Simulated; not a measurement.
## BP (F-43m):Be_B, thermodynamic levels from a 54-atom cell

Wanted: the transition levels of a substitutional impurity in BP (F-43m), from a cell of 54 host atoms with 1 B taken out and 1 Be put in.

Main program and level: unnamed code; place-levels on r2SCAN runs: charge-transition levels and formation energies with image-charge correction and potential alignment at the atomic sites; PAW set soft_1.

In doubt: warnings of the run leave room for a lower electronic state (in some of the runs), so energies may not be the lowest and differences between runs may mislead.

### 1. The structure

The cell holds 54 atoms: 26 B, 27 P and 1 Be. Its edges and angles: a = 9.623 Å, b = 9.623 Å, c = 9.623 Å, α = 60.0°, β = 60.0°, γ = 60.0°. It derives from BP (space group F-43m). Nearest the centre at fractional (0.667, 0.333, 0.667): Be47 at 0.00 Å, P22 at 1.96 Å, P40 at 1.96 Å, P24 at 1.96 Å, P28 at 1.96 Å, B41 at 3.21 Å, B35 at 3.21 Å, B29 at 3.21 Å.

The host's dielectric constants go in as inputs: 9.31 for the electrons alone, 9.42 with the ions, computed on the host (DFPT, PBEsol, on the r2SCAN cell), and a cell off the functional's own equilibrium shifts the ionic part.

The cell's shortest repeat is 9.6 Å.

### 2. The runs of each charge state

Levels follow from differences of total energies between charge states, each relaxed by itself.

Each atom starts 0.05 Å or so off its site in a random direction: a symmetric start keeps its symmetry, and would miss off-centre moves and Jahn–Teller distortions. Forces are taken on a 2×2×2 shifted mesh. The cell holds 1 electron more than the neutral one, with a uniform background that keeps it neutral on the whole.

The sampling was tested on the host first: at the k-points planned (1x1x1 shifted 0.25 0.25 0.25) its energy lies 0.152 eV an atom from the dense-mesh value, so the final energies take a denser sampling.

One of the inputs; charge, spin and start change from state to state.

Input file qm1.relax/input.yaml:

```yaml
crystal:
  lattice:
    - [0.0, 6.80455623, 6.80455623]
    - [6.80455623, 0.0, 6.80455623]
    - [6.80455623, 6.80455623, 0.0]
  atoms:
    - { symbol: B, position: [0.0, 0.0, 0.0] }
    - { symbol: P, position: [0.25, 0.25, 0.25] }
[... 2 atom lines left out ...]
    - { symbol: B, position: [0.0, 0.0, 0.66666667] }
    - { symbol: P, position: [0.25, 0.25, 0.91666667] }
[... 2 atom lines left out ...]
    - { symbol: B, position: [0.0, 0.33333333, 0.33333333] }
    - { symbol: P, position: [0.25, 0.58333333, 0.58333333] }
    - { symbol: B, position: [0.0, 0.33333333, 0.66666667] }
[... 10 atom lines left out ...]
    - { symbol: P, position: [0.58333333, 0.25, 0.58333333] }
[... 1 atom line left out ...]
    - { symbol: P, position: [0.58333333, 0.25, 0.91666667] }
    - { symbol: B, position: [0.33333333, 0.33333333, 0.0] }
    - { symbol: P, position: [0.58333333, 0.58333333, 0.25] }
[... 1 atom line left out ...]
    - { symbol: P, position: [0.58333333, 0.58333333, 0.58333333] }
    - { symbol: B, position: [0.33333333, 0.33333333, 0.66666667] }
[... 5 atom lines left out ...]
    - { symbol: B, position: [0.33333333, 0.66666667, 0.66666667] }
[... 1 atom line left out ...]
    - { symbol: B, position: [0.66666667, 0.0, 0.0] }
[... 2 atom lines left out ...]
    - { symbol: P, position: [0.91666667, 0.25, 0.58333333] }
    - { symbol: B, position: [0.66666667, 0.0, 0.66666667] }
[... 1 atom line left out ...]
    - { symbol: B, position: [0.66666667, 0.33333333, 0.0] }
[... 1 atom line left out ...]
    - { symbol: B, position: [0.66666667, 0.33333333, 0.33333333] }
[... 1 atom line left out ...]
    - { symbol: Be, position: [0.66666667, 0.33333333, 0.66666667] }
[... 3 atom lines left out ...]
    - { symbol: B, position: [0.66666667, 0.66666667, 0.33333333] }
[... 1 atom line left out ...]
    - { symbol: B, position: [0.66666667, 0.66666667, 0.66666667] }
    - { symbol: P, position: [0.91666667, 0.91666667, 0.91666667] }
  host:
    repeats: [3, 3, 3]
    atoms:
      - { symbol: B, position: [0.0, 0.0, 0.0] }
      - { symbol: P, position: [0.75, 0.75, 0.75] }
total_charge: -1
basis:
  ecutwfc: 500
  xc_grid: 2
hamiltonian:
  xc: r2scan
  pseudopotentials: { kind: paw, paw: { folder: soft_1 } }
kpoints:
  mp_grid: { grid: [2, 2, 2], shift: [0.5, 0.5, 0.5] }
scf:
  occupations: { method: fixed }
  max_iter: 60
output:
  forces: true
  charged_corrections:
    epsilon: 9.31
    static_epsilon: 9.42
    defect_position: [0.666667, 0.333333, 0.666667]
relax:
  f_tol: 0.02
  max_steps: 80
  random_displacement: { amplitude: 0.05, seed: 8043 }
checkpoint:
  write: "../qm1.relax.run"
  compress: false
  write_wavefunctions: true
  write_every: 100000
```

Run with:

```
dft run input.yaml --threads 4 --pin off --max-ram 7536MiB --backend cpu --events-out ev --progress --plain --runs-dir out
```

The run of this state that the levels use, under r2SCAN:

Input file qm1.point/input.yaml:

```yaml
crystal:
  checkpoint: "../qm1.relax.run"
  host: checkpoint
total_charge: -1
basis:
  ecutwfc: 500
  xc_grid: 2
hamiltonian:
  xc: r2scan
  pseudopotentials: { kind: paw, paw: { folder: soft_1 } }
kpoints:
  mp_grid: { grid: [2, 2, 2], shift: [0.5, 0.5, 0.5] }
scf:
  occupations: { method: fixed }
  max_iter: 60
output:
  forces: true
  eigenvalues: true
  charged_corrections:
    epsilon: 9.31
    static_epsilon: 9.42
    defect_position: [0.666667, 0.333333, 0.666667]
  eigenstates: { localisation: true }
  populations: true
  band_densities: [{ bands: [v1, v1] }, { bands: [c1, c1] }]
  write_density: true
  write_potential: true
  volumetric_format: npy
checkpoint:
  read: "../qm1.relax.run"
  write: "../qm1.point.run"
  compress: false
  write_wavefunctions: false
  write_every: 100000
```

Relaxations under r2SCAN at a 2×2×2 shifted mesh; times on 4 threads of Arm Neoverse V1, shared host:

```csv
charge,moment (μB),occupations,outcome,steps,largest displacement against the far atoms (Å),time
−1,0,fixed,converged,5,0.06,2.1 min
0,1,fixed,converged,11,0.08,11 min
+1,0,fixed,converged,7,0.10,3 min
+1,2,fixed,converged,5,0.09,5.7 min
```

Single points under r2SCAN at a 2×2×2 shifted mesh; times on 4 threads of Arm Neoverse V1, shared host:

```csv
charge,moment (μB),occupations,outcome,time
−1,0,fixed,converged,27 s
0,1,fixed,converged,56 s
+1,0,fixed,converged,27 s
+1,2,fixed,converged,56 s
```

Distances (Å) from Be47 to the nearest atoms after relaxation with r2SCAN:

```csv
charge,moment (μB),1.,2.,3.,4.,5.,6.
−1,0,P 2.02,P 2.02,P 2.02,P 2.02,B 3.22,B 3.22
0,1,P 2.01,P 2.03,P 2.04,P 2.05,B 3.21,B 3.21
+1,0,P 2.00,P 2.05,P 2.05,P 2.08,B 3.20,B 3.20
+1,2,P 2.05,P 2.05,P 2.05,P 2.05,B 3.22,B 3.22
```

### 3. Placing the levels, r2SCAN

A charged cell interacts with its images and the background, and its potential has another zero than the host's. place-levels removes the first by a point-charge model, screened by the static dielectric constant since the ions have relaxed around the charge, and the second by comparing potentials at atoms far from the defect.

The host is a run of the defect-free crystal in the same cutoffs, grids and k-points, so that basis and sampling errors cancel in part in the differences. The host is run in a cell of 2 atoms on a matching mesh. Its band edges are searched through the zone by a band path, so the gap is smaller than, or equal to, that on the mesh. Chemical potentials are energies per atom of B (alpha-rhombohedral (B12)) and Be (hcp), run with the same functional and cutoff.

Input file levels.point.yaml:

```yaml
host:
  run: host.point.run
states: [qm1.point.run, q0_M1.point.run, qp1.point.run, qp1_M2.point.run]
geometry_from:
  qm1.point.run: qm1.relax.run
  q0_M1.point.run: q0_M1.relax.run
  qp1.point.run: qp1.relax.run
  qp1_M2.point.run: qp1_M2.relax.run
  host.point.run: host.relax.run
chemical_potentials:
  B:
    energy: -156.554104
    dataset: <sha256 of the dataset>
  Be:
    energy: -93.340556
    dataset: "<sha256 of the dataset>"
epsilon: 9.31
static_epsilon: 9.42
vertical:
  - { from: qm1.point.run, to: qm1.point_neutral.run }
  - { from: qp1.point.run, to: qp1.point_neutral.run }
  - { from: qp1_M2.point.run, to: qp1_M2.point_neutral.run }
```

Run with:

```
dft place-levels levels.point.yaml -- --threads 4 --pin off --max-ram 7536MiB
```

Numbers of over 12 decimals in the logs are rounded to 6 here.

Output:

```text
[... repeated set-up lines and file paths are left out, and long positions are rounded to six places ...]
(+1/0) 0.038 eV beneath the valence edge (-0.355 eV without the band-filling correction), in the valence band
(0/-1) 0.012 eV beneath the valence edge, in the valence band
formation energy of charge +1: +1.728 eV with the Fermi level at the valence edge
formation energy of charge 0: +1.690 eV with the Fermi level at the valence edge
formation energy of charge -1: +1.678 eV with the Fermi level at the valence edge
vertical -1 to 0: no energy, since no alignment is typed
  the change from vertical[0].from (qm1.point.run) to vertical[0].to (qm1.point_neutral.run): by its potential at epsilon 9.31 it stands at 0.620 0.297 0.631, with an rms radius of about 3.8 Å (2.1 2.3 2.3 Å across the planes of the cell's vectors); [...]
vertical +1 to 0: no energy, since no alignment is typed
  the change from vertical[1].from (qp1.point.run) to vertical[1].to (qp1.point_neutral.run): by its potential at epsilon 9.31 it stands at 0.624 0.280 0.614, with an rms radius of about 4.2 Å (2.5 2.3 2.3 Å across the planes of the cell's vectors); [...]
vertical +1 to 0: no energy, since no alignment is typed
  the change from vertical[2].from (qp1_M2.point.run) to vertical[2].to (qp1_M2.point_neutral.run): by its potential at epsilon 9.31 it stands at 0.603 0.276 0.606, with an rms radius of about 3.2 Å (1.7 2.0 1.9 Å across the planes of the cell's vectors); [...]
  edges by r2scan, gap 1.407 eV; the host is sampled to repeats of 19.25 Å
  the defect's cells are sampled to repeats of 19.25 Å, like sampling
  charge +1: -24694.5618 eV with its correction of +0.035 eV, at epsilon 9.42, aligned at sites: -0.2228 eV, mean over 19 atomic sites at or beyond 4.81 Å from the defect at [0.6667, 0.3333, 0.6667], with +0.000000 for the charge's moments and without [...]
  charge 0: +0.000 eV for its dipole among its images, +0.000 omitted
  charge -1: -24676.4696 eV with its correction of +0.270 eV, at epsilon 9.42, aligned at sites: -0.0122 eV, mean over 19 atomic sites at or beyond 4.81 Å from the defect at [0.6667, 0.3333, 0.6667], with +0.000000 for the charge's moments and without [...]
  charge +1: states[3] (qp1_M2.point.run) stands 0.135 eV higher, with a moment of 2.00 μB against 0.00
  of states[2] (qp1.point.run): it parts from the run at its places by a charge that spreads by about 2.5 Å along one vector (1.4 Å or more is wide), by its potential at epsilon 9.31, taken for that of held ions (one typed too small widens it), where the cell [...]
  of states[1] (q0_M1.point.run): its alignment with the host at atomic sites is doubtful: the mean over the far sites moves by +0.0716 eV from their farther parts to their nearer, more than 0.05 eV. [...]
  of states[0] (qm1.point.run): it parts from the run at its places by a charge that spreads by about 2.3 Å along one vector (1.4 Å or more is wide), by its potential at epsilon 9.31, taken for that of held ions (one typed too small widens it), where the cell [...]
  of states[3] (qp1_M2.point.run): it parts from the run at its places by a charge that spreads by about 2 Å along one vector (1.4 Å or more is wide), by its potential at epsilon 9.31, taken for that of held ions (one typed too small widens it), where the [...]
  of vertical[0].from (qm1.point.run): it parts from the run at its places by a charge that spreads by about 2.3 Å along one vector (1.4 Å or more is wide), by its potential at epsilon 9.31, taken for that of held ions (one typed too small widens it), where [...]
  of vertical[0].to (qm1.point_neutral.run): band_overlap_at_count; magnetization_residual_over_threshold; minimisation_begun; stability_check_not_made
  of vertical[1].from (qp1.point.run): band_overlap_at_count; of the run under geometry_from: band_overlap_at_count; [...]
  of vertical[1].to (qp1.point_neutral.run): band_overlap_at_count; stability_check_not_made
  of vertical[2].from (qp1_M2.point.run): its moments are held at its close (magnetization.spin_locking), by a field of 0.012 eV a Bohr magneton, and its energy and levels are of the state that this holds: a run that lets them go can end lower; [...]
  of vertical[2].to (qp1_M2.point_neutral.run): band_overlap_at_count; stability_check_not_made
```

It took 0.47 s on 4 threads of Arm Neoverse V1, shared host.

Levels between the charges placed, in eV above the valence top:

```csv
,gap (eV),(+1/0),(0/−1)
r2SCAN,1.41,-0.04,-0.01
```

Corrections by state:

```csv
charge,moment (μB),image terms and alignment (eV),band filling (eV),ε used,"over the lowest of its charge, as the program ranks them, band filling apart (eV)"
+1,0.0,0.035,-0.317,9.42,0.000
0,1.0,0.000,-,-,0.000
−1,0.0,0.270,-,9.42,0.000
+1,2.0,0.043,-,9.42,0.135
```

The charged structures listed were also run neutral, and place-levels reads from each pair, by the potential or the spins, how wide the charge is by which they differ; that can be the carrier of either run.

```csv
charge,rms radius (Å),spread where it is widest against the cell (Å),wide from (Å),reading
+1,4.2,2.52,1.36,wide
−1,3.8,2.27,1.36,wide
```

The neutral runs of these pairs need not share the spin of the lowest neutral state, and very wide values only mean spread over the cell.

From the program's caveats on the states, each cut to its opening words:

- charge +1: it parts from the run at its places by a charge that spreads by about 2.5 Å along one vector (1.4 Å or more is wide), by its potential at epsilon 9.31, taken [...]
- charge +1: a band-filling correction moves a carrier to the host's band edge, which changes its energy by -0.317 eV
- charge +1, 0 (1 μB): filled levels lie above empty ones at the fixed electron count
- charge 0 (1 μB): its alignment with the host at atomic sites is doubtful: the mean over the far sites moves by +0.0716 eV from their farther parts to their nearer, more than [...]
- charge 0 (1 μB), +1 (2 μB): flagged: stability check not made
- charge −1: it parts from the run at its places by a charge that spreads by about 2.3 Å along one vector (1.4 Å or more is wide), by its potential at epsilon 9.31, taken [...]
- charge −1: its alignment with the host at atomic sites is doubtful: the mean over the far sites moves by +0.1345 eV from their farther parts to their nearer, more than [...]
- charge +1 (2 μB): it parts from the run at its places by a charge that spreads by about 2 Å along one vector (1.4 Å or more is wide), by its potential at epsilon 9.31, taken for [...]
- charge +1 (2 μB): its moments are held at its close (magnetization.spin_locking), by a field of 0.012 eV a Bohr magneton, and its energy and levels are of the state that this [...]

The host's formation energy from the elements is -0.484 eV per atom; it sets how far the chemical potentials can move.

Formation energies (eV), B-rich (Δμ(B) = 0.00 eV, Δμ(P) = -0.97 eV, Δμ(Be) = 0.00 eV):

```csv
charge,Fermi level at the valence top,at the conduction bottom
+1,1.73,3.14
0,1.69,1.69
−1,1.68,0.27
```

Formation energies (eV), P-rich (Δμ(P) = 0.00 eV, Δμ(B) = -0.97 eV, Δμ(Be) = 0.00 eV):

```csv
charge,Fermi level at the valence top,at the conduction bottom
+1,0.76,2.17
0,0.72,0.72
−1,0.71,-0.70
```

### 4. What came out

```
gap of the host                                                          : 1.41 eV (r2SCAN)
level (plus 1/0)                                                         : 0.04 eV below the valence top (-0.35 eV above the valence top without the band-filling term)
level (0/minus 1)                                                        : 0.01 eV below the valence top
lowest of the charges placed, just above the valence top (0.02 eV)       : −1
lowest of the charges placed, just below the conduction bottom (0.02 eV) : −1
lowest formation energy at mid-gap of the charges run, B-rich            : 0.97 eV
lowest formation energy at mid-gap of the charges run, P-rich            : 0.01 eV
```

What this shows: Of the charges placed (−1, 0 and +1), −1 is the lowest from 0.02 eV above the valence top to 0.02 eV below the conduction bottom, a gap of 1.41 eV. (0/−1) lies 0.01 eV from a band edge, less than the doubt on such levels. Charges below −1 were not placed, so these runs say nothing of levels that involve them. States placed: +1 at 0 μB and 2 μB; 0 at 1 μB; −1 at 0 μB. Other spin states or structures, where not listed, weren't placed. The program finds carriers beyond a band edge of the host and adds a band-filling term at charge +1 (-0.32 eV); steps to such a charge show no bound level, and a defect level inside a band would be read the same way. Be is taken at its element; compounds, which aren't counted here, bound the chemical potentials and would shift these formation energies. The program doubts the alignment of potentials for at least one state, a sign that the cell is small. Limits: r2SCAN makes the gap too small and tends to spread out bound carriers.

[Logs are printed without paths, hosts, clocks, repeated set-up lines and the standing remarks that a program may print on its own settings, such as how far it seeks lower states.]

[Hosts, paths, dates, database ids (printed as entryN), source tags and the programs' standing remarks are cut or masked in the printed files.]

[Where a table of states has a column of steps, it counts the stored structures, which are thinned; the runs took as many ionic steps or more.]

[A defect's name tells the site on which it was built; relaxed atoms can leave that site.]

[For some hosts the program warned that the k-mesh of the response run may be too coarse for force constants and the static dielectric constant; such warnings are not shown here.]
